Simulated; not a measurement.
# H_i (antibonding, by N) in GaN (P6_3mc), charge −1

Aim: the structure, spin and electronic states of H_i (antibonding, by N) in GaN (P6_3mc) with charge −1. The model is a cell of 72 host atoms with 1 H put in.

Calculated with an electronic-structure code; plane-wave PAW DFT, r2SCAN; relaxation and single points of a defect supercell at fixed charge in a uniform background.

**1. The structure**

The cell holds 73 atoms: 36 Ga, 36 N and 1 H. Cell: a = 9.407 Å, b = 9.407 Å, c = 10.212 Å, α = 90.0°, β = 90.0°, γ = 120.0°. It derives from GaN (space group P6_3mc). Nearest the centre at fractional (0.614, 0.562, 0.405): H73 at 0.00 Å, N35 at 1.01 Å, Ga58 at 1.84 Å, Ga34 at 1.84 Å, Ga33 at 1.86 Å, N67 at 2.38 Å, N43 at 2.38 Å, N60 at 2.72 Å. The cell carries charge −1.

Structure file:

```xyz
73
Lattice="9.4066 0.0000 0.0000 -4.7033 8.1463 0.0000 0.0000 0.0000 10.2121" Properties=species:S:1:pos:R:3 pbc="T T T"
Ga    1.5678    0.9051    2.5485
Ga    0.0000    1.8103    5.1015
N     1.5678    0.9051    4.4724
N     0.0000    1.8103    1.9193
Ga    1.5678    0.9051    7.6545
Ga    0.0000    1.8103   10.2076
N     1.5678    0.9051    9.5785
N     0.0000    1.8103    7.0254
Ga    0.0000    3.6206    2.5485
Ga   -1.5678    4.5257    5.1015
N     0.0000    3.6206    4.4724
N    -1.5678    4.5257    1.9193
Ga    0.0000    3.6206    7.6545
Ga   -1.5678    4.5257   10.2076
N     0.0000    3.6206    9.5785
N    -1.5678    4.5257    7.0254
Ga   -1.5678    6.3360    2.5485
Ga   -3.1355    7.2412    5.1015
N    -1.5678    6.3360    4.4724
N    -3.1355    7.2412    1.9193
Ga   -1.5678    6.3360    7.6545
Ga   -3.1355    7.2412   10.2076
N    -1.5678    6.3360    9.5785
N    -3.1355    7.2412    7.0254
Ga    4.7033    0.9051    2.5485
Ga    3.1355    1.8103    5.1015
N     4.7033    0.9051    4.4724
N     3.1355    1.8103    1.9193
Ga    4.7033    0.9051    7.6545
Ga    3.1355    1.8103   10.2076
N     4.7033    0.9051    9.5785
N     3.1355    1.8103    7.0254
Ga    3.1355    3.6206    2.5485
Ga    1.5678    4.5257    5.1015
N     3.1355    3.6206    4.4724
N     1.5678    4.5257    1.9193
Ga    3.1355    3.6206    7.6545
Ga    1.5678    4.5257   10.2076
N     3.1355    3.6206    9.5785
N     1.5678    4.5257    7.0254
Ga    1.5678    6.3360    2.5485
Ga    0.0000    7.2412    5.1015
N     1.5678    6.3360    4.4724
N     0.0000    7.2412    1.9193
Ga    1.5678    6.3360    7.6545
Ga    0.0000    7.2412   10.2076
N     1.5678    6.3360    9.5785
N     0.0000    7.2412    7.0254
Ga    7.8388    0.9051    2.5485
Ga    6.2710    1.8103    5.1015
N     7.8388    0.9051    4.4724
N     6.2710    1.8103    1.9193
Ga    7.8388    0.9051    7.6545
Ga    6.2710    1.8103   10.2076
N     7.8388    0.9051    9.5785
N     6.2710    1.8103    7.0254
Ga    6.2710    3.6206    2.5485
Ga    4.7033    4.5257    5.1015
N     6.2710    3.6206    4.4724
N     4.7033    4.5257    1.9193
Ga    6.2710    3.6206    7.6545
Ga    4.7033    4.5257   10.2076
N     6.2710    3.6206    9.5785
N     4.7033    4.5257    7.0254
Ga    4.7033    6.3360    2.5485
Ga    3.1355    7.2412    5.1015
N     4.7033    6.3360    4.4724
N     3.1355    7.2412    1.9193
Ga    4.7033    6.3360    7.6545
Ga    3.1355    7.2412   10.2076
N     4.7033    6.3360    9.5785
N     3.1355    7.2412    7.0254
H     3.1355    4.5773    4.1401
```

Screening for the image-charge correction: ε∞ = (5.83, 5.83, 6.02), ε0 = (10.10, 10.10, 11.19), computed on the host (DFPT, PBEsol, on the r2SCAN cell), and a cell off the functional's own equilibrium shifts the ionic part.

The relaxed host is scaled by −1.5 % along all axes; the dielectric constants are those of the unstrained host.

The cell's shortest repeat is 9.4 Å.

**2. Geometry, r2SCAN**

Random displacements of about 0.05 Å break the site symmetry at the start, so that the relaxation can reach a distorted minimum if there is one. Forces are taken at one point at (¼, ¼, ¼). The cell holds 1 electron more than the neutral one, with a uniform background that keeps it neutral on the whole.

The input, qm1.relax/input.yaml:

```yaml
crystal:
  lattice:
    - [9.40657037, 0.0, 0.0]
    - [-4.70328518, 8.1463289, 0.0]
    - [0.0, 0.0, 10.21214828]
  atoms:
    - { symbol: Ga, position: [0.22222222, 0.11111111, 0.24955312] }
    - { symbol: Ga, position: [0.11111111, 0.22222222, 0.49955312] }
    - { symbol: "N", position: [0.22222222, 0.11111111, 0.43794688] }
    - { symbol: "N", position: [0.11111111, 0.22222222, 0.18794688] }
    - { symbol: Ga, position: [0.22222222, 0.11111111, 0.74955312] }
    - { symbol: Ga, position: [0.11111111, 0.22222222, 0.99955312] }
    - { symbol: "N", position: [0.22222222, 0.11111111, 0.93794688] }
    - { symbol: "N", position: [0.11111111, 0.22222222, 0.68794688] }
    - { symbol: Ga, position: [0.22222222, 0.44444444, 0.24955312] }
    - { symbol: Ga, position: [0.11111111, 0.55555556, 0.49955312] }
    - { symbol: "N", position: [0.22222222, 0.44444444, 0.43794688] }
    - { symbol: "N", position: [0.11111111, 0.55555556, 0.18794688] }
    - { symbol: Ga, position: [0.22222222, 0.44444444, 0.74955312] }
    - { symbol: Ga, position: [0.11111111, 0.55555556, 0.99955312] }
    - { symbol: "N", position: [0.22222222, 0.44444444, 0.93794688] }
    - { symbol: "N", position: [0.11111111, 0.55555556, 0.68794688] }
    - { symbol: Ga, position: [0.22222222, 0.77777778, 0.24955312] }
    - { symbol: Ga, position: [0.11111111, 0.88888889, 0.49955312] }
    - { symbol: "N", position: [0.22222222, 0.77777778, 0.43794688] }
    - { symbol: "N", position: [0.11111111, 0.88888889, 0.18794688] }
    - { symbol: Ga, position: [0.22222222, 0.77777778, 0.74955312] }
    - { symbol: Ga, position: [0.11111111, 0.88888889, 0.99955312] }
    - { symbol: "N", position: [0.22222222, 0.77777778, 0.93794688] }
    - { symbol: "N", position: [0.11111111, 0.88888889, 0.68794688] }
    - { symbol: Ga, position: [0.55555556, 0.11111111, 0.24955312] }
    - { symbol: Ga, position: [0.44444444, 0.22222222, 0.49955312] }
    - { symbol: "N", position: [0.55555556, 0.11111111, 0.43794688] }
    - { symbol: "N", position: [0.44444444, 0.22222222, 0.18794688] }
    - { symbol: Ga, position: [0.55555556, 0.11111111, 0.74955312] }
    - { symbol: Ga, position: [0.44444444, 0.22222222, 0.99955312] }
    - { symbol: "N", position: [0.55555556, 0.11111111, 0.93794688] }
    - { symbol: "N", position: [0.44444444, 0.22222222, 0.68794688] }
    - { symbol: Ga, position: [0.55555556, 0.44444444, 0.24955312] }
    - { symbol: Ga, position: [0.44444444, 0.55555556, 0.49955312] }
    - { symbol: "N", position: [0.55555556, 0.44444444, 0.43794688] }
    - { symbol: "N", position: [0.44444444, 0.55555556, 0.18794688] }
    - { symbol: Ga, position: [0.55555556, 0.44444444, 0.74955312] }
    - { symbol: Ga, position: [0.44444444, 0.55555556, 0.99955312] }
    - { symbol: "N", position: [0.55555556, 0.44444444, 0.93794688] }
    - { symbol: "N", position: [0.44444444, 0.55555556, 0.68794688] }
    - { symbol: Ga, position: [0.55555556, 0.77777778, 0.24955312] }
    - { symbol: Ga, position: [0.44444444, 0.88888889, 0.49955312] }
    - { symbol: "N", position: [0.55555556, 0.77777778, 0.43794688] }
    - { symbol: "N", position: [0.44444444, 0.88888889, 0.18794688] }
    - { symbol: Ga, position: [0.55555556, 0.77777778, 0.74955312] }
    - { symbol: Ga, position: [0.44444444, 0.88888889, 0.99955312] }
    - { symbol: "N", position: [0.55555556, 0.77777778, 0.93794688] }
    - { symbol: "N", position: [0.44444444, 0.88888889, 0.68794688] }
    - { symbol: Ga, position: [0.88888889, 0.11111111, 0.24955312] }
    - { symbol: Ga, position: [0.77777778, 0.22222222, 0.49955312] }
    - { symbol: "N", position: [0.88888889, 0.11111111, 0.43794688] }
    - { symbol: "N", position: [0.77777778, 0.22222222, 0.18794688] }
    - { symbol: Ga, position: [0.88888889, 0.11111111, 0.74955312] }
    - { symbol: Ga, position: [0.77777778, 0.22222222, 0.99955312] }
    - { symbol: "N", position: [0.88888889, 0.11111111, 0.93794688] }
    - { symbol: "N", position: [0.77777778, 0.22222222, 0.68794688] }
    - { symbol: Ga, position: [0.88888889, 0.44444444, 0.24955312] }
    - { symbol: Ga, position: [0.77777778, 0.55555556, 0.49955312] }
    - { symbol: "N", position: [0.88888889, 0.44444444, 0.43794688] }
    - { symbol: "N", position: [0.77777778, 0.55555556, 0.18794688] }
    - { symbol: Ga, position: [0.88888889, 0.44444444, 0.74955312] }
    - { symbol: Ga, position: [0.77777778, 0.55555556, 0.99955312] }
    - { symbol: "N", position: [0.88888889, 0.44444444, 0.93794688] }
    - { symbol: "N", position: [0.77777778, 0.55555556, 0.68794688] }
    - { symbol: Ga, position: [0.88888889, 0.77777778, 0.24955312] }
    - { symbol: Ga, position: [0.77777778, 0.88888889, 0.49955312] }
    - { symbol: "N", position: [0.88888889, 0.77777778, 0.43794688] }
    - { symbol: "N", position: [0.77777778, 0.88888889, 0.18794688] }
    - { symbol: Ga, position: [0.88888889, 0.77777778, 0.74955312] }
    - { symbol: Ga, position: [0.77777778, 0.88888889, 0.99955312] }
    - { symbol: "N", position: [0.88888889, 0.77777778, 0.93794688] }
    - { symbol: "N", position: [0.77777778, 0.88888889, 0.68794688] }
    - { symbol: H, position: [0.614274, 0.561881, 0.405413] }
  host:
    repeats: [3, 3, 2]
    atoms:
      - { symbol: Ga, position: [0.66666667, 0.33333333, 0.49910624] }
      - { symbol: Ga, position: [0.33333333, 0.66666667, 0.99910624] }
      - { symbol: "N", position: [0.66666667, 0.33333333, 0.87589376] }
      - { symbol: "N", position: [0.33333333, 0.66666667, 0.37589376] }
total_charge: -1
basis:
  ecutwfc: 500
  xc_grid: 2
hamiltonian:
  xc: r2scan
  pseudopotentials: { kind: paw, paw: { folder: soft_1 } }
kpoints:
  mp_grid: { grid: [1, 1, 1], shift: [0.25, 0.25, 0.25] }
scf:
  occupations: { method: fixed }
  max_iter: 100
output:
  forces: true
  charged_corrections:
    epsilon: [5.83, 5.83, 6.02]
    static_epsilon: [10.1, 10.1, 11.19]
    defect_position: [0.614274, 0.561881, 0.405413]
relax:
  f_tol: 0.02
  max_steps: 80
  random_displacement: { amplitude: 0.05, seed: 7885 }
checkpoint:
  write: "../qm1.relax.run"
  compress: false
  write_wavefunctions: true
  write_every: 100000
```

Command:

```bash
$ dft run input.yaml --threads 8 --pin off --max-ram 15073MiB --backend cpu --events-out ev --progress --plain --runs-dir out
```

Numbers of over 12 decimals in the logs are rounded to 6 here.

The log of the run:

```text
[... repeated set-up lines and file paths are left out, and long positions are rounded to six places ...]
Engine: dft, aarch64-unknown-linux-gnu
Pseudopotentials: kind: paw
Pseudopotential: Ga, paw, valence charge 13, recommended cutoff 500 eV (meta_gga), soft_1/Ga.paw
Pseudopotential: N, paw, valence charge 5, recommended cutoff 500 eV (meta_gga), soft_1/N.paw
Pseudopotential: H, paw, valence charge 1, recommended cutoff 500 eV (meta_gga), soft_1/H.paw
Functional definition: r2SCAN
  parameter k0 = 0.174
  parameter k1 = 0.065
  parameter a1 = 4.9479
  exchange = r2scan_x(k0 = k0, k1 = k1, a1 = a1)
  correlation = r2scan_c
Crystal: 73 atoms, lattice volume = 782.547 Å³
Basis set: ecut = 500 eV, 19861 PW (Γ), exchange–correlation on 144×144×150 points (8 copies of the dense FFT grid, shifted against one another)
Bands: 398, of which v1, the nominal top of the filled ones, is band 325 counted from 1 (324 counted from 0)
Symmetry: 1 space group operations
k-points: 1
Non-local potential: Ga, projectors of the file, l = 0: 2, l = 1: 2, l = 2: 3, l = 3: 1
Non-local potential: N, projectors of the file, l = 0: 2, l = 1: 2, l = 2: 1
Non-local potential: H, projectors of the file, l = 0: 2, l = 1: 1
PAW form: soft (Blöchl's): semilocal exchange-correlation on the pseudo side does not see the compensation charge
PAW frozen core: Ga, regenerated for the run's functional (the file was generated under x = pbe(κ = 0.804, μ = 0.219515), c = pbe(β = 0.066725))
PAW frozen core: N, regenerated for the run's functional (the file was generated under x = pbe(κ = 0.804, μ = 0.219515), c = pbe(β = 0.066725))
PAW one-centre angular grid: Ga, 590 points (default); XC on 160 Gauss nodes
PAW one-centre angular grid: N, 302 points (default); XC on 160 Gauss nodes
PAW one-centre angular grid: H, 302 points (default); XC on 160 Gauss nodes
Initial density: superposition of atomic densities (chi_scale 0.1, normalization cell, long waves kept (reshape's long-wave potential 0.04 eV rms))
Initial wavefunctions: pseudopotential atomic-orbital guess
Functional: x = r2scan, c = r2scan; τ floored in thin density (d = 2e-4 eV/Å³)
SCF iter   1: F=—  HF=-150362.662961 eV  |F-HF|=—  |Δ(HF+E_count)|=         —  Δρ=1.17e-1  dr2=9.28e1  dr2_τ=1.20e1  ethr=3.10e-3  ⟨swp⟩=4.0  Hψ=1071  notcnv=0  defer=69
preconditioner: auto → Resta (q_TF=auto, 2.645 Å⁻¹)  ε∞=4.5  [insulator: Δε(μ)=0.718 eV  Ē_g=18.129 eV  n_scr=236 (ndim 8)  ℏωp=33.8 eV  f_vac=0.000  ε∞_Penn≈4.5]
SCF iter   2: F=—  HF=-150343.762034 eV  |F-HF|=—  |Δ(HF+E_count)|=    1.89e1  Δρ=5.14e-2  dr2=1.20e1  dr2_τ=1.40e0  ethr=3.10e-3  ⟨swp⟩=3.0  Hψ=767  notcnv=0  defer=71
SCF iter   3: F=—  HF=-150345.476475 eV  |F-HF|=—  |Δ(HF+E_count)|=    1.71e0  Δρ=1.85e-2  dr2=1.90e0  dr2_τ=1.19e-1  ethr=1.85e-3  ⟨swp⟩=2.0  Hψ=661  notcnv=0  defer=68
SCF iter   4: F=—  HF=-150345.462908 eV  |F-HF|=—  |Δ(HF+E_count)|=   1.36e-2  Δρ=3.78e-3  dr2=1.31e-1  dr2_τ=1.05e-2  ethr=2.92e-4  ⟨swp⟩=3.0  Hψ=438  notcnv=0  defer=71
SCF iter   5: F=—  HF=-150345.473191 eV  |F-HF|=—  |Δ(HF+E_count)|=   1.03e-2  Δρ=2.42e-3  dr2=3.71e-2  dr2_τ=2.07e-3  ethr=2.01e-5  ⟨swp⟩=3.0  Hψ=769  notcnv=0  defer=71
SCF iter   6: F=—  HF=-150345.473452 eV  |F-HF|=—  |Δ(HF+E_count)|=   2.60e-4  Δρ=9.31e-4  dr2=6.64e-3  dr2_τ=1.70e-4  ethr=5.71e-6  ⟨swp⟩=3.0  Hψ=623  notcnv=0  defer=71
SCF iter   7: F=—  HF=-150345.473226 eV  |F-HF|=—  |Δ(HF+E_count)|=   2.26e-4  Δρ=2.43e-4  dr2=4.67e-4  dr2_τ=3.02e-5  ethr=1.02e-6  ⟨swp⟩=3.0  Hψ=726  notcnv=0  defer=71
SCF iter   8: F=—  HF=-150345.473107 eV  |F-HF|=—  |Δ(HF+E_count)|=   1.18e-4  Δρ=7.54e-5  dr2=3.97e-5  dr2_τ=1.09e-6  ethr=7.19e-8  ⟨swp⟩=2.0  Hψ=656  notcnv=0  defer=71
SCF iter   9: F=-150345.473110 eV  HF=-150345.473117 eV  |F-HF|=6.48e-6  |Δ(HF+E_count)|=   9.30e-6  Δρ=2.82e-5  dr2=5.41e-6  dr2_τ=6.39e-7  ethr=1.54e-9  ⟨swp⟩=4.0  Hψ=1341  notcnv=0
SCF 1 converged in 9 iterations: F = -150345.473110 eV  dr2 = 5.41e-6
  greatest PAW one-centre occupation: 0.995 electrons in one spin orbital (limit 2), on the Ga atom at site 32 (counted from 0), in its partial waves of l = 2
relax step   1: F+E_penalty+E_count = -150345.47311028 eV  Δ(F+E_penalty+E_count) = +0.000e0 eV  max|allowed force component| = 3.862e0 eV/Å  Δτ_max = 0.0000 Å  (9 SCF iters, dr2 threshold 1.00e-5 eV, accepted)
[...]
relax step   2: F+E_penalty+E_count = -150347.43897450 eV  Δ(F+E_penalty+E_count) = -1.966e0 eV  max|allowed force component| = 1.738e0 eV/Å  Δτ_max = 0.1133 Å  (6 SCF iters, dr2 threshold 1.00e-4 eV, accepted)
relax step   3: F+E_penalty+E_count = -150348.23986851 eV  Δ(F+E_penalty+E_count) = -8.009e-1 eV  max|allowed force component| = 3.811e-1 eV/Å  Δτ_max = 0.1825 Å  (6 SCF iters, dr2 threshold 1.00e-4 eV, accepted)
relax step   4: F+E_penalty+E_count = -150348.52836927 eV  Δ(F+E_penalty+E_count) = -2.885e-1 eV  max|allowed force component| = 9.226e-1 eV/Å  Δτ_max = 0.2000 Å  (8 SCF iters, dr2 threshold 9.08e-6 eV, accepted)
relax step   5: F+E_penalty+E_count = -150349.00407917 eV  Δ(F+E_penalty+E_count) = -4.757e-1 eV  max|allowed force component| = 1.384e0 eV/Å  Δτ_max = 0.1973 Å  (6 SCF iters, dr2 threshold 5.32e-5 eV, accepted)
relax step   6: F+E_penalty+E_count = -150349.45466893 eV  Δ(F+E_penalty+E_count) = -4.506e-1 eV  max|allowed force component| = 1.633e0 eV/Å  Δτ_max = 0.1955 Å  (6 SCF iters, dr2 threshold 1.00e-4 eV, accepted)
relax step   7: F+E_penalty+E_count = -150349.56750163 eV  Δ(F+E_penalty+E_count) = -1.128e-1 eV  max|allowed force component| = 1.215e0 eV/Å  Δτ_max = 0.0427 Å  (5 SCF iters, dr2 threshold 1.00e-4 eV, accepted)
relax step   8: F+E_penalty+E_count = -150349.50928182 eV  Δ(F+E_penalty+E_count) = +5.822e-2 eV  max|allowed force component| = 1.740e0 eV/Å  Δτ_max = 0.2000 Å  (6 SCF iters, dr2 threshold 1.00e-4 eV, rejected (line search))
relax step   9: F+E_penalty+E_count = -150349.64728764 eV  Δ(F+E_penalty+E_count) = -7.979e-2 eV  max|allowed force component| = 1.601e-1 eV/Å  Δτ_max = 0.0708 Å  (9 SCF iters, accepted)
relax step  10: F+E_penalty+E_count = -150349.64916775 eV  Δ(F+E_penalty+E_count) = -1.880e-3 eV  max|allowed force component| = 7.562e-2 eV/Å  Δτ_max = 0.0195 Å  (5 SCF iters, dr2 threshold 1.60e-6 eV, accepted)
relax step  11: F+E_penalty+E_count = -150349.64996796 eV  Δ(F+E_penalty+E_count) = -8.002e-4 eV  max|allowed force component| = 3.147e-2 eV/Å  Δτ_max = 0.0085 Å  (6 SCF iters, accepted)
[...]
relax step  12: F+E_penalty+E_count = -150349.65008435 eV  Δ(F+E_penalty+E_count) = -1.164e-4 eV  max|allowed force component| = 1.477e-2 eV/Å  Δτ_max = 0.0018 Å  (5 SCF iters, accepted)
NSCF: frozen V_eff on 1 k-points
the band table was solved once a step of the walk had ended and its energy, with any forces and stress, was formed, with the checks that follow a solve (1495 applications of the Hamiltonian). They found nothing against the state; [...]
iter 1 solved again at ethr=5.01e-12 eV; its pass at ethr=3.10e-3 eV (dr2=3.26e-8 eV) is discarded
SCF iter   1: F=—  HF=-150349.650084 eV  |F-HF|=—  |Δ(HF+E_count)|=         —  Δρ=2.21e-6  dr2=3.27e-8  dr2_τ=2.40e-9  ethr=5.01e-12  ⟨swp⟩=3.0  Hψ=1440  notcnv=0
SCF iter   2: F=-150349.650084 eV  HF=-150349.650084 eV  |F-HF|=1.46e-9  |Δ(HF+E_count)|=   7.01e-9  Δρ=1.19e-6  dr2=1.00e-8  dr2_τ=3.54e-10  ethr=5.01e-12  ⟨swp⟩=4.0  Hψ=1093  notcnv=0
SCF 13 converged in 2 iterations: F = -150349.650084 eV  dr2 = 1.00e-8
NSCF: frozen V_eff on 1 k-points
the band table was solved once a step of the walk had ended and its energy, with any forces and stress, was formed, with the checks that follow a solve (1114 applications of the Hamiltonian). They found nothing against the state; [...]
SCF converged after 2 iterations
Free energy (F): -150349.650084 eV
Harris-Foulkes:  -150349.650084 eV  (|F-HF|=1.46e-9)
Internal energy: -150349.650084 eV  (E = F + TS)
E sigma→0 (E₀):  -150349.650084 eV
Fermi energy:    12.470231 eV
--- Per-component energies (eV) ---
  E_band       = -115.599034
  E_kinetic    = 8769.463885
  E_local      = -49629.181865  (includes V_loc(G=0)·N_el)
  E_nonlocal   = -1905.171605
  E_hartree    = 31876.439193
  E_xc         = -4221.216123
  E_vxc        = -5111.523633  (∫ρ·V_xc dr)
  E_paw        = -77091.205495  (= ΣΔE_a)
  E_vpaw       = -16270.005928  (= ΣTr[D̂ρ^β])
  E_aug_tail   = 0.000949  (compensation charges beyond the density's cutoff)
  E_vtau       = 277.939522  (kinetic-family band-sum trace: ∫τ·v_τ [+ j·A + Jᵃ·Aᵃ] dr)
  E_ewald      = -58124.204339
  E_core_change = -24.574685  (= ΣΔE_core)
  E_smearing   = -0.000000  (= −TS)
  E_closure    = 0.000000  (closes the sum)
  E_deformation_potential = -18.972181  (in the stress; not in F)
  Σ components = -150349.650084   (vs F -150349.650084, Δ=0.00e0)
--- Forces (eV/Å), atoms counted from 1 ---
  atom   1  Ga     0.00008991    -0.00118532    -0.00011689
  atom   2  Ga     0.00024425    -0.00085931    -0.00078125
  [... 30 atoms left out ...]
  atom  33  Ga     0.00119362     0.00051597     0.00342844
  atom  34  Ga    -0.00526821     0.01052416    -0.00312924
  atom  35  N      0.00327260     0.00774682    -0.00215125
  atom  36  N      0.00050402    -0.00004301    -0.00239208
  [... 6 atoms left out ...]
  atom  43  N     -0.00175586    -0.00046541     0.00128813
  [... 14 atoms left out ...]
  atom  58  Ga    -0.00435956    -0.01474913    -0.00046519
  [... 1 atom left out ...]
  atom  60  N     -0.00079827    -0.00097559    -0.00190058
  [... 5 atoms left out ...]
  atom  66  Ga     0.00291454    -0.00033192    -0.00053415
  atom  67  N      0.00003073     0.00407686    -0.00253557
  [... 5 atoms left out ...]
  atom  73  H     -0.00474863    -0.00330154     0.00333853
  max |Σ_I F_I| component: 6.32e-3 eV/Å
--- Charged-cell corrections in eV (Makov–Payne, q = -1.000 e, ε = [10.100, 10.100, 11.190]) ---
  F (periodic)     = -150349.650084  (uncorrected; the corrections below are reported, never added to it)
  E_corr1          = +0.213073  (monopole, q²α_M/2ε̄L, of the cell on which ε is isotropic)
  F Makov-Payne    = -150349.437011  (F + E_corr1; no measured alignment; for a localised charge, not one spread in a band: unchecked)
  no potential alignment in this run, which stands beside a crystal: run the host's input off dft write-host-input, and read the two finished runs by dft place-levels (neither reads a slab, a wire or a sheet, whose cell leaves a vacuum)
--- Band table (eV) ---
  k-point 0: bands = ["-7.3585", "-6.7786", "-6.6011", "-6.5127", [... 390 left out ...] "19.7517", "19.8549", "19.9020", "20.0387"]
--- Relaxed structure (12 steps of the walk, 11 accepted, 0 SCFs on fresh bases) ---
  F+E_penalty+E_count = -150349.65008435 eV   max|allowed force component| = 1.477e-2 eV/Å
  atoms:
    - { symbol: Ga, position: [0.223320, 0.109580, 0.254289] }
    - { symbol: Ga, position: [0.112964, 0.219204, 0.500062] }
    [... 30 atoms left out ...]
    - { symbol: Ga, position: [0.555038, 0.442443, 0.232088] }
    - { symbol: Ga, position: [0.441846, 0.550288, 0.501025] }
    - { symbol: N, position: [0.603609, 0.542359, 0.396803] }
    - { symbol: N, position: [0.439926, 0.555474, 0.180951] }
    [... 6 atoms left out ...]
    - { symbol: N, position: [0.551974, 0.783001, 0.441762] }
    [... 14 atoms left out ...]
    - { symbol: Ga, position: [0.769697, 0.544764, 0.501624] }
    [... 1 atom left out ...]
    - { symbol: N, position: [0.783214, 0.555592, 0.181231] }
    [... 5 atoms left out ...]
    - { symbol: Ga, position: [0.777839, 0.887538, 0.500124] }
    - { symbol: N, position: [0.897245, 0.780861, 0.442822] }
    [... 5 atoms left out ...]
    - { symbol: H, position: [0.660344, 0.657480, 0.356872] }
```

Wall time 2.7 min (8 threads of Arm Neoverse V2, shared host); peak memory 2.7 GiB; 20 min of CPU time.

(Part 1 of 2 ends here.)

[Logs are printed without paths, hosts, clocks, repeated set-up lines and the standing remarks that a program may print on its own settings, such as how far it seeks lower states.]

[Hosts, paths, dates, database ids (printed as entryN), source tags and the programs' standing remarks are cut or masked in the printed files.]

[A defect's name tells the site on which it was built; relaxed atoms can leave that site.]

[For some hosts the program warned that the k-mesh of the response run may be too coarse for force constants and the static dielectric constant; such warnings are not shown here.]
